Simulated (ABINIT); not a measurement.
# Beyond one shot: CaS (Oldhamite), part 2 of 3

Aim: iterate the self-energy on CaS (Oldhamite) and follow the gap from cycle to cycle.

ABINIT 10.8.3; PBE and many-body steps on it, plane waves. Known limits of the many-body steps: not at the basis limit; coarse k mesh.

So far. Step 5 (evGW0, cycle 1): Against G0W0 in ABINIT (4×4×4 mesh, 176 bands, screening to 195.9 eV, Godby-Needs plasmon pole), the gap moves by +0.486 eV. This first cycle still uses the starting levels and takes the full correction. Step 6 (evGW0, cycle 2): Against the cycle before, the gap moves by −0.197 eV.

The database entry behind the starting cell differs from later determinations by our own check (0.1 to 0.3 % short, probably kX units), so it need not match the best structure at ambient conditions.

### Step 7. evGW0, cycle 3

Level of this step: evGW0 on PBE, plane waves, norm-conserving pseudopotentials (ABINIT).

The input, run.abi:

```
acell 3*1.0 Angstrom
rprim 
  -0.000000000000 2.843000000000 2.843000000000
  2.843000000000 0.000000000000 2.843000000000
  2.843000000000 2.843000000000 0.000000000000
ntypat 2
znucl 20 16
natom 2
typat 1 2
xred 
  0.000000000000 0.000000000000 0.000000000000
  0.500000000000 0.500000000000 0.500000000000
pp_dirpath "pseudos"
pseudos "Ca.upf, S.upf"
ecut 28
ngkpt 4 4 4
nshiftk 1
shiftk 0 0 0
kptopt 1
chksymbreak 0
istwfk *1
occopt 1
irdwfk 1
optdriver 4
nband 176
gwcalctyp 10
ecutsigx 28
symsigma 1
nkptgw 8
kptgw 
  0.0000000000 0.0000000000 0.0000000000
  0.2500000000 0.0000000000 0.0000000000
  0.5000000000 0.0000000000 0.0000000000
  0.2500000000 0.2500000000 0.0000000000
  0.5000000000 0.2500000000 0.0000000000
  -0.2500000000 0.2500000000 0.0000000000
  0.5000000000 0.5000000000 0.0000000000
  -0.2500000000 0.5000000000 0.2500000000
bdgw 
  1 14
  1 14
  1 14
  1 14
  1 14
  1 14
  1 14
  1 14
ecuteps 7.2
irdscr 1
ppmodel 1
irdqps 1
indata_prefix "in"
outdata_prefix "out"
tmpdata_prefix "tmp"
```

Run with:

```
$ OMP_NUM_THREADS=1 mpirun -n 4 abinit run.abi > log
```

The program printed:

```text
.Version 10.8.3 of ABINIT. v10.8.2 released Aug 2026.

 Symmetries : space group Fm -3 m (#225); Bravais cF (face-center cubic)
[... echo of the input left out ...]
== DATASET  1 ==================================================================
-   mpi_nproc: 4, omp_nthreads: 1 (-1 if OMP is not activated)

--- !DatasetInfo
iteration_state: {dtset: 1, }
dimensions: {natom: 2, nkpt: 8, mband: 176, nsppol: 1, nspinor: 1, nspden: 1, mpw: 2209, }
cutoff_energies: {ecut:  28.0, pawecutdg:  -1.0, }
[...]
.  kptgw no:  6; Maximum DeltaE = (   1.630   2.610) for band index:  1
.  kptgw no:  7; Maximum DeltaE = (6107.219 667.762) for band index:  1
.  kptgw no:  8; Maximum DeltaE = (  -4.494  -1.859) for band index:  1

== END DATASET(S) ==============================================================
================================================================================

 -outvars: echo values of variables after computation  --------
           etotal      0.0000000000E+00
            nband         176
             nkpt           8
          spgroup         225
 [... the other variables as echoed above ...]

 Calculation completed.
```

Wall time 10 min (4 MPI ranks of Intel Xeon Platinum 8259CL at 2.50GHz (Skylake/Cascade Lake), shared host); peak memory 1.2 GiB; 40 min of CPU time.

This step gave:

| Property | Result |
| --- | --- |
| quasiparticle gap on the mesh | 4.577 eV |
| gap of the density functional on the mesh | 2.353 eV |
| k of the valence top | 0, 0, 0 |
| k of the conduction bottom | 0.5, 0.5, 0 |
| least direct quasiparticle gap on the computed points | 5.488 eV |

Against the cycle before, the gap moves by +0.032 eV.

### Step 8. evGW0, cycle 4

run.abi is that of step 7.

The program printed:

```text
.Version 10.8.3 of ABINIT. v10.8.2 released Aug 2026.

 Symmetries : space group Fm -3 m (#225); Bravais cF (face-center cubic)
[... echo of the input left out ...]
== DATASET  1 ==================================================================
-   mpi_nproc: 4, omp_nthreads: 1 (-1 if OMP is not activated)

--- !DatasetInfo
iteration_state: {dtset: 1, }
dimensions: {natom: 2, nkpt: 8, mband: 176, nsppol: 1, nspinor: 1, nspden: 1, mpw: 2209, }
cutoff_energies: {ecut:  28.0, pawecutdg:  -1.0, }
[...]
.  kptgw no:  3; Maximum DeltaE = (  -0.921  -0.526) for band index:  1
[...]
.  kptgw no:  7; Maximum DeltaE = (  -4.014  -0.870) for band index:  1
.  kptgw no:  8; Maximum DeltaE = (  -7.159  -0.276) for band index:  1

== END DATASET(S) ==============================================================
================================================================================

 -outvars: echo values of variables after computation  --------
           etotal      0.0000000000E+00
            nband         176
             nkpt           8
          spgroup         225
 [... the other variables as echoed above ...]

 Calculation completed.
```

Wall time 9.4 min (4 MPI ranks); peak memory 1.2 GiB; 37 min of CPU time.

This step gave:

```
quasiparticle gap on the mesh                         : 4.563 eV
gap of the density functional on the mesh             : 2.353 eV
k of the valence top                                  : 0, 0, 0
k of the conduction bottom                            : 0.5, 0.5, 0
least direct quasiparticle gap on the computed points : 5.472 eV
```

Against the cycle before, the gap moves by −0.014 eV.

### Step 9. evGW0, cycle 5

run.abi is that of step 8.

The program printed:

```text
.Version 10.8.3 of ABINIT. v10.8.2 released Aug 2026.

 Symmetries : space group Fm -3 m (#225); Bravais cF (face-center cubic)
[... echo of the input left out ...]
== DATASET  1 ==================================================================
-   mpi_nproc: 4, omp_nthreads: 1 (-1 if OMP is not activated)

--- !DatasetInfo
iteration_state: {dtset: 1, }
dimensions: {natom: 2, nkpt: 8, mband: 176, nsppol: 1, nspinor: 1, nspden: 1, mpw: 2209, }
cutoff_energies: {ecut:  28.0, pawecutdg:  -1.0, }
[...]
.  kptgw no:  3; Maximum DeltaE = (   2.222   1.072) for band index:  1
[...]
.  kptgw no:  7; Maximum DeltaE = (  27.560   5.974) for band index:  1
.  kptgw no:  8; Maximum DeltaE = (  13.473   6.151) for band index:  1

== END DATASET(S) ==============================================================
================================================================================

 -outvars: echo values of variables after computation  --------
           etotal      0.0000000000E+00
            nband         176
             nkpt           8
          spgroup         225
 [... the other variables as echoed above ...]

 Calculation completed.
```

Elapsed: 9 min, on 4 MPI ranks; peak memory 1.2 GiB; 36 min of CPU time.

Numbers from this step:

* quasiparticle gap on the mesh: 4.572 eV
* gap of the density functional on the mesh: 2.353 eV
* k of the valence top: 0, 0, 0
* k of the conduction bottom: 0.5, 0.5, 0
* least direct quasiparticle gap on the computed points: 5.482 eV

Against the cycle before, the gap moves by +0.009 eV.

### Step 10. Screening, 4×4×4 mesh, 176 bands, screening to 195.9 eV

This step: RPA screening on PBE, plane waves, norm-conserving pseudopotentials.

The input, run.abi:

```
acell 3*1.0 Angstrom
rprim 
  -0.000000000000 2.843000000000 2.843000000000
  2.843000000000 0.000000000000 2.843000000000
  2.843000000000 2.843000000000 0.000000000000
ntypat 2
znucl 20 16
natom 2
typat 1 2
xred 
  0.000000000000 0.000000000000 0.000000000000
  0.500000000000 0.500000000000 0.500000000000
pp_dirpath "pseudos"
pseudos "Ca.upf, S.upf"
ecut 28
ngkpt 4 4 4
nshiftk 1
shiftk 0 0 0
kptopt 1
chksymbreak 0
istwfk *1
occopt 1
irdwfk 1
optdriver 3
nband 176
ecuteps 7.2
inclvkb 2
awtr 1
symchi 1
gwcalctyp 10
mbpt_sciss 2.268 eV
nqptdm 1
qptdm 
  0 0 0
indata_prefix "in"
outdata_prefix "out"
tmpdata_prefix "tmp"
```

The program printed:

```text
.Version 10.8.3 of ABINIT. v10.8.2 released Aug 2026.

 Symmetries : space group Fm -3 m (#225); Bravais cF (face-center cubic)
[... echo of the input left out ...]
== DATASET  1 ==================================================================
-   mpi_nproc: 4, omp_nthreads: 1 (-1 if OMP is not activated)

--- !DatasetInfo
iteration_state: {dtset: 1, }
dimensions: {natom: 2, nkpt: 8, mband: 176, nsppol: 1, nspinor: 1, nspden: 1, mpw: 2209, }
cutoff_energies: {ecut:  28.0, pawecutdg:  -1.0, }
electrons: {nelect:   1.60000000E+01, charge:   0.00000000E+00, occopt:   1.00000000E+00, tsmear:   1.00000000E-02, }

 SCREENING: Calculation of the susceptibility and dielectric matrices

 Based on a program developped by R.W. Godby, V. Olevano, G. Onida, and L. Reining.
 Incorporated in ABINIT by V. Olevano, G.-M. Rignanese, and M. Torrent.
.Using double precision arithmetic ; gwpc =  8

[... cell and pseudopotentials left out ...]
--------------------------------------------------------------------------------

 ==== K-mesh for the wavefunctions ====
 Number of points in the irreducible wedge :     8
[... list of points left out ...]
 Together with 48 symmetry operations and time-reversal symmetry
 yields    64 points in the full Brillouin Zone.

 ==== Q-mesh for the screening function ====
 Number of points in the irreducible wedge :     8
[... list of points left out ...]
 Together with 48 symmetry operations and time-reversal symmetry
 yields    64 points in the full Brillouin Zone.

 setmesh: FFT mesh size selected  =    27x   27x   27
          total number of points  =        19683

 vcoul_init : cutoff-mode = AUXILIARY_FUNCTION
 q-points for optical limit:   1
     1)      0.000010    0.000020    0.000030

 Dielectric matrix will be calculated only for some
 selected q points provided by the user through the input variables
 nqptdm and qptdm

- screening: taking advantage of time-reversal symmetry
- Maximum band index for partially occupied states nbvw = 8
- Remaining bands to be divided among processors   nbcw = 168
- Number of bands treated by each node ~42

 rdqps: reading QP wavefunctions of the previous step
        looking for file in_QPS
 file not found, 1st iteration initialized with KS eigenelements

 screening : performing a first self-consistency
 update of the energies in W by a scissor operator
 applying a scissor operator of [eV] :   2.268

 Number of electrons calculated from density =   16.0000; Expected =   16.0000
 average of density, n =  0.051590
 r_s =    1.6664
 omega_plasma =   21.9097 [eV]

 calculating chi0 at frequencies [eV] :
  1    0.000000E+00    0.000000E+00
  2    0.000000E+00    2.190973E+01

--------------------------------------------------------------------------------
  q-point number  1        q = ( 0.000000, 0.000000, 0.000000) [r.l.u.]
--------------------------------------------------------------------------------
[... chi0 elements left out ...]
 For q-point:  0.000010 0.000020 0.000030
  dielectric constant =   3.9920
  dielectric constant without local fields =   4.5471

  Average fulfillment of the sum rule on Im[epsilon] for q-point    1 :     86.70  [%]
[... wings left out ...]
== END DATASET(S) ==============================================================
================================================================================

 -outvars: echo values of variables after computation  --------
           etotal      0.0000000000E+00
            nband         176
             nkpt           8
          spgroup         225
 [... the other variables as echoed above ...]

 Calculation completed.
```

Elapsed: 8 s, on 4 MPI ranks; peak memory 0.74 GiB.

Numbers from this step:

```
ε∞ with local fields, on this mesh, along the program's q direction : 3.992
the same without local fields                                       : 4.547
plasma frequency                                                    : 21.91 eV
plane waves in the screening matrix                                 : 283
```

This screening uses the functional's bands under a rigid shift, the mean opening of the cycle before.

### Step 11. Screening, 4×4×4 mesh, 176 bands, screening to 195.9 eV

This step: RPA screening on PBE from quasiparticle energies, plane waves, norm-conserving pseudopotentials.

run.abi: that of step 10 with these lines changed.

```diff
@@ -29,7 +29,13 @@
 symchi 1
+irdqps 1
 gwcalctyp 10
-mbpt_sciss 2.268 eV
-nqptdm 1
+nqptdm 7
 qptdm 
-  0 0 0
+  0.2500000000 0.0000000000 0.0000000000
+  0.5000000000 0.0000000000 0.0000000000
+  0.2500000000 0.2500000000 0.0000000000
+  0.5000000000 0.2500000000 0.0000000000
+  -0.2500000000 0.2500000000 0.0000000000
+  0.5000000000 0.5000000000 0.0000000000
+  -0.2500000000 0.5000000000 0.2500000000
 indata_prefix "in"
```

The input, mrgscr.stdin:

```
2
merged
q0_SCR
out_SCR
1
```

Run with:

```
$ OMP_NUM_THREADS=1 mpirun -n 4 abinit run.abi > log; mrgscr < mrgscr.stdin
```

The program printed:

```text
.Version 10.8.3 of ABINIT. v10.8.2 released Aug 2026.

 Symmetries : space group Fm -3 m (#225); Bravais cF (face-center cubic)
[... echo of the input left out ...]
== DATASET  1 ==================================================================
-   mpi_nproc: 4, omp_nthreads: 1 (-1 if OMP is not activated)

--- !DatasetInfo
iteration_state: {dtset: 1, }
dimensions: {natom: 2, nkpt: 8, mband: 176, nsppol: 1, nspinor: 1, nspden: 1, mpw: 2209, }
cutoff_energies: {ecut:  28.0, pawecutdg:  -1.0, }
[...]
q-point number  1        q = ( 0.250000, 0.000000, 0.000000) [r.l.u.]
--------------------------------------------------------------------------------
[... chi0 elements left out ...]
  Average fulfillment of the sum rule on Im[epsilon] for q-point    2 :     96.59  [%]

--------------------------------------------------------------------------------
  q-point number  2        q = ( 0.500000, 0.000000, 0.000000) [r.l.u.]
--------------------------------------------------------------------------------
[... chi0 elements left out ...]
  Average fulfillment of the sum rule on Im[epsilon] for q-point    3 :     91.22  [%]

 [... 5 further q-points ...]
```

Wall time 47 s (4 MPI ranks); peak memory 0.88 GiB.

This step gave:

```
plasma frequency                    : 21.91 eV
plane waves in the screening matrix : 283
```

This screening reads the quasiparticle levels of the cycle before.

### Step 12. evGW, cycle 1

This step: evGW on PBE, plane waves, norm-conserving pseudopotentials.

run.abi: that of step 11 with these lines changed.

```diff
@@ -23,12 +23,10 @@
 irdwfk 1
-optdriver 3
+optdriver 4
 nband 176
-ecuteps 7.2
-inclvkb 2
-awtr 1
-symchi 1
-irdqps 1
 gwcalctyp 10
-nqptdm 7
-qptdm 
+ecutsigx 28
+symsigma 1
+nkptgw 8
+kptgw 
+  0.0000000000 0.0000000000 0.0000000000
   0.2500000000 0.0000000000 0.0000000000
@@ -40,2 +38,15 @@
   -0.2500000000 0.5000000000 0.2500000000
+bdgw 
+  1 14
+  1 14
+  1 14
+  1 14
+  1 14
+  1 14
+  1 14
+  1 14
+ecuteps 7.2
+irdscr 1
+ppmodel 1
+irdqps 1
 indata_prefix "in"
```

Run with:

```
$ OMP_NUM_THREADS=1 mpirun -n 4 abinit run.abi > log
```

The program printed:

```text
.Version 10.8.3 of ABINIT. v10.8.2 released Aug 2026.

 Symmetries : space group Fm -3 m (#225); Bravais cF (face-center cubic)
[... echo of the input left out ...]
== DATASET  1 ==================================================================
-   mpi_nproc: 4, omp_nthreads: 1 (-1 if OMP is not activated)

--- !DatasetInfo
iteration_state: {dtset: 1, }
dimensions: {natom: 2, nkpt: 8, mband: 176, nsppol: 1, nspinor: 1, nspden: 1, mpw: 2209, }
cutoff_energies: {ecut:  28.0, pawecutdg:  -1.0, }
[...]
.  kptgw no:  3; Maximum DeltaE = (  -2.178  -0.468) for band index:  1
[...]
.  kptgw no:  7; Maximum DeltaE = (  -3.240  -0.732) for band index:  1
.  kptgw no:  8; Maximum DeltaE = (  -0.754   0.034) for band index:  5

== END DATASET(S) ==============================================================
================================================================================

 -outvars: echo values of variables after computation  --------
           etotal      0.0000000000E+00
            nband         176
             nkpt           8
          spgroup         225
 [... the other variables as echoed above ...]

 Calculation completed.
```

Wall time 8.1 min (4 MPI ranks); peak memory 1.2 GiB; 33 min of CPU time.

Numbers from this step:

* quasiparticle gap on the mesh: 5.04 eV
* gap of the density functional on the mesh: 2.353 eV
* k of the valence top: 0, 0, 0
* k of the conduction bottom: 0.5, 0.5, 0
* least direct quasiparticle gap on the computed points: 5.969 eV

Against G0W0 in ABINIT (4×4×4 mesh, 176 bands, screening to 195.9 eV, Godby-Needs plasmon pole), the gap moves by +0.784 eV.

### Step 13. Screening, 4×4×4 mesh, 176 bands, screening to 195.9 eV

This step: RPA screening on PBE, plane waves, norm-conserving pseudopotentials.

The input, run.abi:

```
acell 3*1.0 Angstrom
rprim 
  -0.000000000000 2.843000000000 2.843000000000
  2.843000000000 0.000000000000 2.843000000000
  2.843000000000 2.843000000000 0.000000000000
ntypat 2
znucl 20 16
natom 2
typat 1 2
xred 
  0.000000000000 0.000000000000 0.000000000000
  0.500000000000 0.500000000000 0.500000000000
pp_dirpath "pseudos"
pseudos "Ca.upf, S.upf"
ecut 28
ngkpt 4 4 4
nshiftk 1
shiftk 0 0 0
kptopt 1
chksymbreak 0
istwfk *1
occopt 1
irdwfk 1
optdriver 3
nband 176
ecuteps 7.2
inclvkb 2
awtr 1
symchi 1
gwcalctyp 10
mbpt_sciss 2.774 eV
nqptdm 1
qptdm 
  0 0 0
indata_prefix "in"
outdata_prefix "out"
tmpdata_prefix "tmp"
```

The program printed:

```text
.Version 10.8.3 of ABINIT. v10.8.2 released Aug 2026.

 Symmetries : space group Fm -3 m (#225); Bravais cF (face-center cubic)
[... echo of the input left out ...]
== DATASET  1 ==================================================================
-   mpi_nproc: 4, omp_nthreads: 1 (-1 if OMP is not activated)

--- !DatasetInfo
iteration_state: {dtset: 1, }
dimensions: {natom: 2, nkpt: 8, mband: 176, nsppol: 1, nspinor: 1, nspden: 1, mpw: 2209, }
cutoff_energies: {ecut:  28.0, pawecutdg:  -1.0, }
[...]
[... chi0 elements left out ...]
 For q-point:  0.000010 0.000020 0.000030
  dielectric constant =   3.8363
  dielectric constant without local fields =   4.3488

  Average fulfillment of the sum rule on Im[epsilon] for q-point    1 :     87.86  [%]
[... wings left out ...]
== END DATASET(S) ==============================================================
================================================================================

 -outvars: echo values of variables after computation  --------
           etotal      0.0000000000E+00
            nband         176
             nkpt           8
          spgroup         225
 [... the other variables as echoed above ...]

 Calculation completed.
```

It took 7.8 s on 4 MPI ranks; peak memory 0.75 GiB.

This step gave:

```yaml
eps_infinity_with_local_fields_on_this_mesh_along_the_program_s_q_direction: 3.836
the_same_without_local_fields: 4.349
plasma_frequency: 21.91 eV
plane_waves_in_the_screening_matrix: 283
```

This screening uses the functional's bands under a rigid shift, the mean opening of the cycle before.

### Step 14. Screening, 4×4×4 mesh, 176 bands, screening to 195.9 eV

This step: RPA screening on PBE from quasiparticle energies, plane waves, norm-conserving pseudopotentials.

run.abi: that of step 13 with these lines changed.

```diff
@@ -29,7 +29,13 @@
 symchi 1
+irdqps 1
 gwcalctyp 10
-mbpt_sciss 2.774 eV
-nqptdm 1
+nqptdm 7
 qptdm 
-  0 0 0
+  0.2500000000 0.0000000000 0.0000000000
+  0.5000000000 0.0000000000 0.0000000000
+  0.2500000000 0.2500000000 0.0000000000
+  0.5000000000 0.2500000000 0.0000000000
+  -0.2500000000 0.2500000000 0.0000000000
+  0.5000000000 0.5000000000 0.0000000000
+  -0.2500000000 0.5000000000 0.2500000000
 indata_prefix "in"
```

mrgscr.stdin is that of step 11.

Run with:

```
$ OMP_NUM_THREADS=1 mpirun -n 4 abinit run.abi > log; mrgscr < mrgscr.stdin
```

The program printed:

```text
.Version 10.8.3 of ABINIT. v10.8.2 released Aug 2026.

 Symmetries : space group Fm -3 m (#225); Bravais cF (face-center cubic)
[... echo of the input left out ...]
== DATASET  1 ==================================================================
-   mpi_nproc: 4, omp_nthreads: 1 (-1 if OMP is not activated)

--- !DatasetInfo
iteration_state: {dtset: 1, }
dimensions: {natom: 2, nkpt: 8, mband: 176, nsppol: 1, nspinor: 1, nspden: 1, mpw: 2209, }
cutoff_energies: {ecut:  28.0, pawecutdg:  -1.0, }
[...]
q-point number  1        q = ( 0.250000, 0.000000, 0.000000) [r.l.u.]
--------------------------------------------------------------------------------
[... chi0 elements left out ...]
  Average fulfillment of the sum rule on Im[epsilon] for q-point    2 :     99.20  [%]

--------------------------------------------------------------------------------
  q-point number  2        q = ( 0.500000, 0.000000, 0.000000) [r.l.u.]
--------------------------------------------------------------------------------
[... chi0 elements left out ...]
  Average fulfillment of the sum rule on Im[epsilon] for q-point    3 :     93.07  [%]

 [... 5 further q-points ...]
```

Wall time 41 s (4 MPI ranks); peak memory 0.88 GiB.

Numbers from this step:

```
plasma frequency                    : 21.91 eV
plane waves in the screening matrix : 283
```

This screening reads the quasiparticle levels of the cycle before.

(Continued in part 3 of 3.)

[Paths, hosts, dates, memory and timing lines, banners, echoed tables and standing remarks are left out of the program output.]

[Logs are printed without paths, hosts, clocks, repeated set-up lines and the standing remarks that a program may print on its own settings, such as how far it seeks lower states.]

[Runs of the session that timed out or met a known fault of the program may be left out.]

[Hosts, paths, dates, database ids (printed as entryN), source tags and the programs' standing remarks are cut or masked in the printed files.]

[G0W0 gaps are taken among the corrected bands and points alone; a level outside them can change the order at an edge.]

[Where the unnamed code stands beside ABINIT at settings called matched, ABINIT's density can come from a denser mesh and the files from another edition; pairs whose starting gaps differed by over 0.03 eV were left out, so agreement reads better than it is.]
